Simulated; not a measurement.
# Band gap of Cu2O (Cuprite) from density functionals to GW

Wanted: a ladder of band gaps for Cu2O (Cuprite), from density functionals to G0W0.

Main program and level: unnamed code; density functionals, hybrids and G0W0, plane waves, PAW.

This is a report of a sequence of runs, with most program output left out.

The database entry behind the starting cell differs from later determinations by our own check (0.1 to 0.3 % short, probably kX units), so it need not match the best structure at ambient conditions.

In doubt: one-shot GW on d or f shells is unsure (steps 6, 7, 8), so the values of those runs are not to be relied on; masses and optical values from hybrid runs of this build are listed as unsure (step 7), which bears on the screening that GW takes from such a start.

## (1) The starting structure

It takes space group Pn-3m (No. 224, cubic). The conventional cell has a = 4.260 Å, b = 4.260 Å, c = 4.260 Å, α = 90.00°, β = 90.00°, γ = 90.00°. Cu has 2 O at 1.84 Å nearest. Nearest to O lie 4 Cu at 1.84 Å. Farther neighbours and most contacts between anions are not listed.

Coordinates:

```cif
data_structure
_symmetry_space_group_name_H-M 'Pn-3m:1'
_symmetry_Int_Tables_number 224
_cell_length_a 4.2600
_cell_length_b 4.2600
_cell_length_c 4.2600
_cell_angle_alpha 90.000
_cell_angle_beta 90.000
_cell_angle_gamma 90.000
_cell_volume 77.31
loop_
_atom_site_label
_atom_site_type_symbol
_atom_site_symmetry_multiplicity
_atom_site_Wyckoff_symbol
_atom_site_fract_x
_atom_site_fract_y
_atom_site_fract_z
_atom_site_occupancy
Cu1 Cu 4 b 0.25000 0.25000 0.25000 1
O1 O 2 a 0.00000 0.00000 0.00000 1
```

The cell and positions come from the Crystallography Open Database and are kept as given unless a step says otherwise. The default PAW set here is soft_2. Its files were made with PBE.

## (2) LDA on the 6×6×6 mesh

Levels along a band path and on the mesh show where this functional puts the band edges.

This step: DFT, LDA, plane waves, PAW.

The input, input.yaml:

```yaml
crystal:
  lattice:
    - [4.26, 0.0, 0.0]
    - [0.0, 4.26, 0.0]
    - [0.0, 0.0, 4.26]
  atoms:
    - { symbol: Cu, position: [0.25, 0.25, 0.25] }
    - { symbol: Cu, position: [0.25, 0.75, 0.75] }
    - { symbol: Cu, position: [0.75, 0.75, 0.25] }
    - { symbol: Cu, position: [0.75, 0.25, 0.75] }
    - { symbol: O, position: [0.0, 0.0, 0.0] }
    - { symbol: O, position: [0.5, 0.5, 0.5] }
kpoints:
  mp_grid: { grid: [6, 6, 6] }
  band_path:
    path:
      - [[0.0, 0.0, 0.0], [0.0, 0.5, 0.0], [0.5, 0.5, 0.0], [0.0, 0.0, 0.0], [0.5, 0.5, 0.5], [0.0, 0.5, 0.0]]
      - [[0.5, 0.5, 0.5], [0.5, 0.5, 0.0]]
    npoints: 10
hamiltonian:
  xc: lda
scf:
  occupations: { method: fermi_dirac, width: 0.02 }
  n_extra_bands: 6
output:
  eigenvalues: true
  forces: true
  stress: true
  write_density: true
  write_potential: true
  elf: true
  volumetric_format: npy
```

Run with:

```console
dft run input.yaml --threads 3 --pin off --max-ram 92160MiB --backend cuda --events-out ev --progress --plain --runs-dir out --devices 1 --max-vram 13GiB  # rebuilt from the run's record
```

Run time: 4.5 s. Hardware: 1 × NVIDIA H100 80GB HBM3 (shared by 6 runs) with 3 threads of AMD EPYC 7R13 (Zen 3), shared host; peak memory 0.94 GiB.

This step gave:

```
pressure             : -8.390 GPa
filled bands         : 44
gap                  : 0.5376 eV
valence top at       : Γ
conduction bottom at : Γ
least direct gap     : 0.5376 eV
```

Over mesh and path the gap is 0.538 eV, direct, at k = Γ. The pressure in this cell is -8 GPa; the cell is kept.

## (3) r2SCAN on the 6×6×6 mesh

r2SCAN is a meta-GGA: it depends on the kinetic-energy density as well as on the density and its gradient.

This step: DFT, r2SCAN, plane waves, PAW.

The input, input.yaml:

```yaml
crystal:
  lattice:
    - [4.26, 0.0, 0.0]
    - [0.0, 4.26, 0.0]
    - [0.0, 0.0, 4.26]
  atoms:
    - { symbol: Cu, position: [0.25, 0.25, 0.25] }
    - { symbol: Cu, position: [0.25, 0.75, 0.75] }
    - { symbol: Cu, position: [0.75, 0.75, 0.25] }
    - { symbol: Cu, position: [0.75, 0.25, 0.75] }
    - { symbol: O, position: [0.0, 0.0, 0.0] }
    - { symbol: O, position: [0.5, 0.5, 0.5] }
kpoints:
  mp_grid: { grid: [6, 6, 6] }
  band_path:
    path: [[0.0, 0.0, 0.0], [0.0, 0.5, 0.0], [0.5, 0.5, 0.0], [0.5, 0.5, 0.5]]
    npoints: 1
hamiltonian:
  xc: r2scan
scf:
  occupations: { method: fixed }
  n_extra_bands: 6
output:
  eigenvalues: true
  forces: true
  stress: true
```

Run time: 5.7 s. Hardware: 1 × NVIDIA H100 80GB HBM3 (shared by 6 runs) with 3 threads; peak memory 0.98 GiB; 4 s of CPU time.

This step gave:

```yaml
pressure: -1.235 GPa
gap: 0.7710 eV
valence_top_at: Γ
conduction_bottom_at: Γ
least_direct_gap: 0.7710 eV
```

Over mesh and listed points the gap is 0.771 eV, direct, at k = Γ. r2SCAN against LDA: 0.771 − 0.538 = +0.233 eV. The runs also differ in plane-wave cutoff (420 eV and 500 eV), so how much of this comes from the functional alone is not known.

## (4) HSE06 on the 4×4×4 mesh

HSE06 mixes in a quarter of exact exchange at short range.

This step: DFT, HSE06, plane waves, PAW.

Changes to input.yaml since step 3:

```diff
@@ -13,3 +13,3 @@
 kpoints:
-  mp_grid: { grid: [6, 6, 6] }
+  mp_grid: { grid: [4, 4, 4] }
   band_path:
@@ -18,3 +18,3 @@
 hamiltonian:
-  xc: r2scan
+  xc: hse06
 scf:
@@ -24,3 +24 @@
   eigenvalues: true
-  forces: true
-  stress: true
```

It took 17 s on 1 × NVIDIA H100 80GB HBM3 (shared by 6 runs) with 3 threads; peak memory 1.2 GiB; 17 s of CPU time.

This step gave:

- gap: 2.005 eV
- valence top at: Γ
- conduction bottom at: Γ
- least direct gap: 2.005 eV
- exact-exchange fraction: 0.25

Over mesh and listed points the gap is 2.005 eV, direct, at k = Γ. HSE06 against LDA: 2.005 − 0.538 = +1.467 eV. The runs also differ in mesh (6×6×6 and 4×4×4), so how much of this comes from the functional alone is not known.

## (5) PBE0 on the 4×4×4 mesh

PBE0 mixes in a quarter of exact exchange at all distances.

This step: DFT, PBE0, plane waves, PAW.

Changes to input.yaml since step 4:

```diff
@@ -18,3 +18,3 @@
 hamiltonian:
-  xc: hse06
+  xc: pbe0
 scf:
```

Elapsed: 18 s, on 1 × NVIDIA H100 80GB HBM3 (shared by 6 runs) with 3 threads; peak memory 1.2 GiB; 25 s of CPU time.

Numbers from this step:

```
gap                     : 2.757 eV
valence top at          : Γ
conduction bottom at    : Γ
least direct gap        : 2.757 eV
exact-exchange fraction : 0.25
```

Over mesh and listed points the gap is 2.757 eV, direct, at k = Γ. PBE0 against HSE06: 2.757 − 2.005 = +0.752 eV, with the same mesh, files and cutoff, and both edges at the same k points.

## (6) G0W0@LDA, 4×4×4 mesh, 612 empty bands, screening to 230 eV

G0W0 replaces the xc potential by a self-energy built once from the orbitals of the start. Levels are corrected in the window of bands that the input names, at points of the mesh.

This step: G0W0 on LDA, plane waves, PAW.

Changes to input.yaml since step 5:

```diff
@@ -14,11 +14,11 @@
   mp_grid: { grid: [4, 4, 4] }
-  band_path:
-    path: [[0.0, 0.0, 0.0], [0.0, 0.5, 0.0], [0.5, 0.5, 0.0], [0.5, 0.5, 0.5]]
-    npoints: 1
 hamiltonian:
-  xc: pbe0
+  xc: lda
 scf:
   occupations: { method: fixed }
-  n_extra_bands: 6
-output:
-  eigenvalues: true
+gw:
+  n_empty_bands: 612
+  ecut_chi: 230.0
+  qp_bands: [v2, c2]
+  qp_kpoints: band_edges
+  screening: { model: contour_deformation }
```

Run time: 40 s. Hardware: 1 × NVIDIA H100 80GB HBM3 (shared by 6 runs) with 3 threads; peak memory 2 GiB.

Numbers from this step:

* bands summed: 656
* RPA ε∞ on this mesh (eigenvalues): 11.33, 11.33, 11.33
* plane waves in the screening matrix: 619
* G0W0 gap over the corrected points: 1.383 eV
* k of the valence top: 0, 0, 0
* k of the conduction bottom: 0, 0, 0
* starting gap on the mesh: 0.5375 eV
* Z at the valence top: 0.6560
* Z at the conduction bottom: 0.6722
* least direct G0W0 gap over the corrected points: 1.383 eV

Over 8 of 10 irreducible mesh points the G0W0 gap is 1.383 eV, direct, at k = Γ. The LDA gap of this run on the mesh is 0.538 eV. The two states that bound the G0W0 gap lie that far apart at the start, so the correction of the gap is 1.383 − 0.538 = +0.845 eV.

## (7) G0W0@HSE06, 4×4×4 mesh, 612 empty bands, screening to 230 eV

This step: G0W0 on HSE06, plane waves, PAW.

Changes to input.yaml since step 6:

```diff
@@ -15,3 +15,3 @@
 hamiltonian:
-  xc: lda
+  xc: hse06
 scf:
```

The job ended after 62 s (1 × NVIDIA H100 80GB HBM3 (shared by 6 runs) with 3 threads; peak memory 2.1 GiB; 72 s of CPU time).

Numbers from this step:

* bands summed: 656
* RPA ε∞ on this mesh (eigenvalues): 5.725, 5.725, 5.725
* plane waves in the screening matrix: 619
* G0W0 gap over the corrected points: 1.913 eV
* k of the valence top: 0, 0, 0
* k of the conduction bottom: 0, 0, 0
* starting gap on the mesh: 2.005 eV
* Z at the valence top: 0.7168
* Z at the conduction bottom: 0.8150
* least direct G0W0 gap over the corrected points: 1.913 eV

Over 8 of 10 irreducible mesh points the G0W0 gap is 1.913 eV, direct, at k = Γ. The HSE06 gap of this run on the mesh is 2.005 eV. Other states bound it: the two that bound the G0W0 gap lie 2.491 eV apart in HSE06, so state for state the correction is 1.913 − 2.491 = −0.578 eV, while gap against gap it is 1.913 − 2.005 = −0.092 eV. G0W0@HSE06 against G0W0@LDA with 656 bands: 1.913 − 1.383 = +0.530 eV, with the same mesh, files and cutoffs, and both edges at the same k points.

## (8) G0W0@r2SCAN, 4×4×4 mesh, 612 empty bands, screening to 230 eV

This step: G0W0 on r2SCAN, plane waves, PAW.

Changes to input.yaml since step 7:

```diff
@@ -15,3 +15,3 @@
 hamiltonian:
-  xc: hse06
+  xc: r2scan
 scf:
```

Wall time 34 s (1 × NVIDIA H100 80GB HBM3 (shared by 6 runs) with 3 threads); peak memory 2.2 GiB; 54 s of CPU time.

Numbers from this step:

```
bands summed                                    : 656
RPA ε∞ on this mesh (eigenvalues)               : 9.030, 9.030, 9.030
plane waves in the screening matrix             : 619
G0W0 gap over the corrected points              : 1.375 eV
k of the valence top                            : 0, 0, 0
k of the conduction bottom                      : 0, 0, 0
starting gap on the mesh                        : 0.7712 eV
Z at the valence top                            : 0.6658
Z at the conduction bottom                      : 0.7811
least direct G0W0 gap over the corrected points : 1.375 eV
```

Over 8 of 10 irreducible mesh points the G0W0 gap is 1.375 eV, direct, at k = Γ. The r2SCAN gap of this run on the mesh is 0.771 eV. Other states bound it: the two that bound the G0W0 gap lie 1.478 eV apart in r2SCAN, so state for state the correction is 1.375 − 1.478 = −0.103 eV, while gap against gap it is 1.375 − 0.771 = +0.604 eV. G0W0@r2SCAN against G0W0@HSE06 with 656 bands: 1.375 − 1.913 = −0.538 eV. The runs also differ in plane-wave cutoff (420 eV and 500 eV), so how much of this comes from the start alone is not known.

## (9) All levels together

Each gap is the least one over the points named; times are wall times on shared hosts, not benchmarks. A G0W0 time includes the run's own self-consistent start. Runs with listed points see these and the mesh alone, so an edge that moves elsewhere is missed. Rows marked * are further runs, not shown as steps, whose inputs differ from the G0W0 step on the same start in the columns given; solver thresholds can differ too.

```tsv
level	mesh	files, cutoff	bands summed, screening	points	gap (eV)	valence top	conduction bottom	least direct gap (eV)	time
LDA	6×6×6	soft_2 PAW, 420 eV	-	mesh and path	0.538	Γ	Γ	0.538	4.5 s
r2SCAN	6×6×6	soft_2 PAW, 500 eV	-	mesh and listed points	0.771	Γ	Γ	0.771	5.7 s
HSE06	4×4×4	soft_2 PAW, 420 eV	-	mesh and listed points	2.005	Γ	Γ	2.005	17 s
PBE0	4×4×4	soft_2 PAW, 420 eV	-	mesh and listed points	2.757	Γ	Γ	2.757	18 s
G0W0@LDA*	4×4×4	soft_2 PAW, 420 eV	144, 69 eV	8 of 10 irreducible mesh points	1.425	Γ	Γ	1.425	15 s
G0W0@LDA*	4×4×4	soft_2 PAW, 420 eV	328, 138 eV	8 of 10 irreducible mesh points	1.380	Γ	Γ	1.380	19 s
G0W0@LDA	4×4×4	soft_2 PAW, 420 eV	656, 230 eV	8 of 10 irreducible mesh points	1.383	Γ	Γ	1.383	40 s
G0W0@HSE06	4×4×4	soft_2 PAW, 420 eV	656, 230 eV	8 of 10 irreducible mesh points	1.913	Γ	Γ	1.913	62 s
G0W0@r2SCAN	4×4×4	soft_2 PAW, 500 eV	656, 230 eV	8 of 10 irreducible mesh points	1.375	Γ	Γ	1.375	34 s
```

## (10) What came out

- LDA, over mesh and path: 0.538 eV
- r2SCAN, over mesh and listed points: 0.771 eV
- HSE06, over mesh and listed points: 2.005 eV
- PBE0, over mesh and listed points: 2.757 eV
- G0W0@LDA (656 bands, 4×4×4), over 8 of 10 irreducible mesh points: 1.383 eV
- G0W0@HSE06, over 8 of 10 irreducible mesh points: 1.913 eV
- G0W0@r2SCAN, over 8 of 10 irreducible mesh points: 1.375 eV
- known limits: finite bands, screening cutoff and k mesh; no spin-orbit coupling in G0W0; d shells not analysed

**Reading.** The rows run from 0.538 eV (LDA) to 2.757 eV (PBE0). They differ in mesh, plane-wave cutoff, bands and screening cutoff of G0W0 and the points over which the gap was sought as well as in level, so only pairs that share these are like for like. PBE0 against HSE06: 2.757 − 2.005 = +0.752 eV, with the same mesh, files and cutoff, and both edges at the same k points. G0W0@HSE06 against G0W0@LDA with 656 bands: 1.913 − 1.383 = +0.530 eV, with the same mesh, files and cutoffs, and both edges at the same k points. G0W0@LDA (656 bands, 4×4×4) moves the gap of its own start on the mesh by 1.383 − 0.538 = +0.845 eV, between the same two levels. Both edges that LDA shows over mesh and path lie at k points where levels were corrected. Levels at other points were not corrected, so a lower G0W0 gap elsewhere in the zone is not ruled out. G0W0@HSE06 moves the gap of its own start on the mesh by 1.913 − 2.005 = −0.092 eV, with other states at the edges (they lie 2.491 eV apart at the start). Both edges that HSE06 shows over mesh and listed points lie at k points where levels were corrected. Levels at other points were not corrected, so a lower G0W0 gap elsewhere in the zone is not ruled out. G0W0@r2SCAN moves the gap of its own start on the mesh by 1.375 − 0.771 = +0.604 eV, with other states at the edges (they lie 1.478 eV apart at the start). Both edges that r2SCAN shows over mesh and listed points lie at k points where levels were corrected. Levels at other points were not corrected, so a lower G0W0 gap elsewhere in the zone is not ruled out. For G0W0@LDA: from 144 bands and 69 eV to 656 bands and 230 eV the gap moves by 1.383 − 1.425 = −0.042 eV (rung by rung 1.425, 1.380, 1.383 eV); bands and screening cutoff rise together, so their parts are not told apart. The gap turns back along the series (1.425, 1.380, 1.383 eV), so no line is drawn and the limit is not known. The other G0W0 rows are shown at one basis each (656 bands), so their distance from the limit is not known here. The G0W0 runs are scalar-relativistic. One-shot GW is known to converge slowly in bands for compounds with shallow d shells. The cell holds Cu; the filling of the d shell and its place against the gap were not analysed here. No pair of G0W0 runs that differ in the mesh alone is shown (4×4×4 is a supercell whose nearest images lie 17 Å apart), so the error from the mesh is not known here. G0W0@LDA runs of this series with other atomic data on the same mesh, not shown as steps, give 1.402 eV (hard PAW, 930 eV, 951 bands, screening to 299 eV); where bands and cutoffs differ too, the part of the files is not isolated.

[Paths, hosts, dates, memory and timing lines, banners, echoed tables and standing remarks are left out of the program output.]

[Logs are printed without paths, hosts, clocks, repeated set-up lines and the standing remarks that a program may print on its own settings, such as how far it seeks lower states.]

[Runs of the session that timed out or met a known fault of the program may be left out.]

[Cells called generated may have been cut or substituted from an entry of the Crystallography Open Database or the Materials Project.]

[Hosts, paths, dates, database ids (printed as entryN), source tags and the programs' standing remarks are cut or masked in the printed files.]

[Where an RPA ε∞ is given, it is that of the G0W0 mesh and is not shown converged in it. Names of k-points follow the symmetry that the program found, which can be lower than the space group named. Band edges on a path are those of the sampled points; other points can move an edge, and change direct to indirect where valleys lie close.]

[Hybrid gaps are those of their k-mesh and are not shown converged in it.]
